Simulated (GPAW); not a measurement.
# Calculated records

```json
{"subject": "Quasiparticle gap of BP (P6_3mc) in GPAW", "lattice_ang": [[3.1883, 0.0, 0.0], [-1.5942, 2.7612, 0.0], [0.0, 0.0, 5.2901]], "atoms": [["B", 0.6667, 0.3333, 0.5004], ["B", 0.3333, 0.6667, 0.0004], ["P", 0.6667, 0.3333, 0.8746], ["P", 0.3333, 0.6667, 0.3746]], "method": "DFT, LDA, plane waves, PAW (and 1 further level or step)", "program": "GPAW 26.7.0", "settings_of_one_run": "cutoff 600 eV, GPAW PAW setups 1.2.1 data release, 3×3×2 k-mesh, nbands 309", "cost": "4 runs, 41 s in all on 4 MPI ranks of Arm Neoverse V1, shared host (the runs of this entry)", "notes": "The cell and positions are those that the Materials Project relaxed with its own functionals (PBE, PBE+U or r2SCAN), kept fixed. This is not the form that BP usually takes at ambient conditions. Bands and cutoff are finite, so the gap is not at the basis limit. The miss can reach some tenths of an eV and take either sign; the mesh is an error of its own. The 3×3×2 mesh is coarse for this cell, which bears on the long-range parts of exchange and screening.", "results": {"lda_gap": "0.91 eV, indirect", "g0w0_gap_on_the_mesh": "1.55 eV", "gw_settings": "3×3×2 mesh, 139 bands, screening to 120 eV, Godby-Needs plasmon pole", "known_limits": "not at the basis limit; coarse k mesh"}}
```

[Paths, hosts, dates, memory and timing lines, banners, echoed tables and standing remarks are left out of the program output.]

[Logs are printed without paths, hosts, clocks, repeated set-up lines and the standing remarks that a program may print on its own settings, such as how far it seeks lower states.]

[Runs of the session that timed out or met a known fault of the program may be left out.]

[Hosts, paths, dates, database ids (printed as entryN), source tags and the programs' standing remarks are cut or masked in the printed files.]
